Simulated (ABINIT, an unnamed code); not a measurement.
# SnAs: vibrational entropy S against temperature, fitted and tested on a withheld row

The database entry behind the starting cell differs from later determinations by our own check (an axis about 0.7 % short against later determinations), so it need not match the best structure at ambient conditions.

System: SnAs, 1 Sn and 1 As in the cell, space group Fm-3m. Cell as run: a = 4.012, b = 4.012, c = 4.012 Å, angles 60.0, 60.0, 60.0°, 2 atoms.

Method: DFT LDA, scalar-relativistic, plane waves, PseudoDojo norm-conserving pseudopotentials (ABINIT 10.8.3). Settings shared by all rows: cutoff 34 Ha, 8×8×8 k-mesh, nonlocal form Legendre, Gaussian occupations, smearing width 0.01 Ha, 2×2×2 q-mesh, DOS mesh 14×14×14. The base run prints -10 GPa, mostly the error of a finite basis; the relaxation, with a smoothed and higher cutoff, had brought the cell to rest. An error of this size shows a cutoff that is short for these files. These are harmonic frequencies at zero temperature: anharmonic shifts and linewidths and thermal expansion are left out. The runs are without spin polarisation, although the cell has an odd electron count or an open d or f shell, so a magnetic state was not tested. The cutoff lies under the value recommended for these files.

Harmonic thermodynamic functions per atom, summed over the density of states scaled to three modes an atom; melting is ignored.

Results; the value marked ? is withheld:

```tsv
temperature (K)	vibrational entropy S (J/mol-atom/K)
0	0.00
50	5.60
100	17.02
200	32.44
300	42.19
400	?
500	54.74
600	59.25
700	63.08
800	66.40
900	69.32
1000	71.95
```

Fit the rows given and predict the vibrational entropy S at temperature = 400 K.

**Law.** At high temperature the harmonic entropy is S = 3R [ln(T/θ₀) + 1] + b/T², with kθ₀ the geometric mean of ħω, so S − 3R ln T is a straight line in 1/T² (3R = 24.943 J/(mol K), T in K). Only rows from 300 K up are used. In symbols, S − 3R ln T = c0 + c1 (10⁴/T²), with vibrational entropy S in J/mol-atom/K.

**Fit.** Least squares on 7 rows: the means are 0.0338953 for 10⁴/T² and -100.291 for S − 3R ln T; the sums about the means are Sxx = 0.00758787 and Sxy = 0.0205609. So c1 = Sxy/Sxx = 2.7097 and c0 = -100.291 − c1 × 0.0338953 = -100.383.

```tsv
temperature (K)	10⁴/T²	S − 3R ln T	computed	fit	computed − fit
300	0.11111	-100.0817	42.19	42.190	0.000
500	0.04	-100.2735	54.74	54.739	0.001
600	0.027778	-100.3112	59.25	59.253	-0.003
700	0.020408	-100.3262	63.08	63.079	0.001
800	0.015625	-100.3369	66.40	66.396	0.004
900	0.012346	-100.3549	69.32	69.325	-0.005
1000	0.01	-100.3529	71.95	71.947	0.003
```

The intercept is 3R (1 − ln θ₀), so θ₀ = exp(1 − c0/3R) = 152 K, or 106 cm⁻¹.

**Prediction.** At temperature = 400 K, 10⁴/T² = 0.0625, the fit gives S − 3R ln T = -100.2136, so the law predicts 49.234 J/mol-atom/K. The computed value is 49.23 J/mol-atom/K, within one unit of its last digit of the prediction. The row lies between fitted rows, so this is an interpolation.

Wall times in the study that this comes from, which may hold more runs than are used here (ABINIT, LDA, SnAs, 2 atoms, k-mesh 8×8×8, cutoff 34 Ha), on shared hosts:

| run | q-mesh | hardware | wall time |
| --- | --- | --- | --- |
| single point | – | 4 MPI ranks of Arm Neoverse V1 | 23 s |
| phonons by linear response | 2×2×2 | 4 MPI ranks of Arm Neoverse V1 | 24 min |
| phonon density of states | 2×2×2 | 1 thread of Arm Neoverse V1 | 0.6 s |

Each time is that of one step. Some steps read the files of earlier runs, which need not all be listed here.

[Host names and launcher messages were left out of these logs when they were recorded.]

[Logs are printed without paths, hosts, clocks, repeated set-up lines and the standing remarks that a program may print on its own settings, such as how far it seeks lower states.]

[Hosts, paths, dates, database ids (printed as entryN), source tags and the programs' standing remarks are cut or masked in the printed files.]
